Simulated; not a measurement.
Optical response of MoS3 (model structure). It takes space group Pm-3m (No. 221, cubic). The conventional cell has a = 4.686 Å, b = 4.686 Å, c = 4.686 Å, α = 90.00°, β = 90.00°, γ = 90.00°. Nearest to Mo lie 6 S at 2.34 Å. Nearest to S lie 2 Mo at 2.34 Å. Farther neighbours and most contacts between anions are not listed. The calculation used DFT, PBE, plane-wave PAW, default files, scalar-relativistic, independent-particle optical response without local fields (and 2 further levels or steps), with response mesh 10×10×10, line width 0.15 eV, carrier damping 0.1 eV, cutoff 420 eV, Fermi-Dirac occupations, smearing width 0.05 eV, geometry relaxed in one of its runs. The gap on the path is 0 eV, the main peak of the optical conductivity above 1 eV, first axis is 1.29 eV and the Drude plasma energy, first axis is 4.65 eV. It took 3 runs, 35 s in all on 4 threads of Arm Neoverse V1, shared host (the runs of this entry). At this level (PBE, independent particles) MoS3 is a metal with a Drude plasma energy of 4.6 eV; it reflects 76 % at 550 nm. The cell shrank by 9.4 % in volume. The structure was built from a prototype and need not be the compound's stable phase. The program's warnings: optics on partly filled bands. The Fermi-Dirac width of 0.05 eV acts as an electron temperature of 580 K in the carriers' term. In the base run ε includes the program's bounded estimate of what the bands above those summed add. Along x the bare Drude plasma energy is 4.6 eV; Re ε first rises through zero at 0.79 eV, far lower, because interband transitions screen the carriers. Im ε is 15 there, so the loss peak at that energy is weak. The run has no spin polarisation; magnetic order or correlation, untested here, could change the spectrum.

[Hosts, paths, dates, database ids (printed as entryN), source tags and the programs' standing remarks are cut or masked in the printed files.]
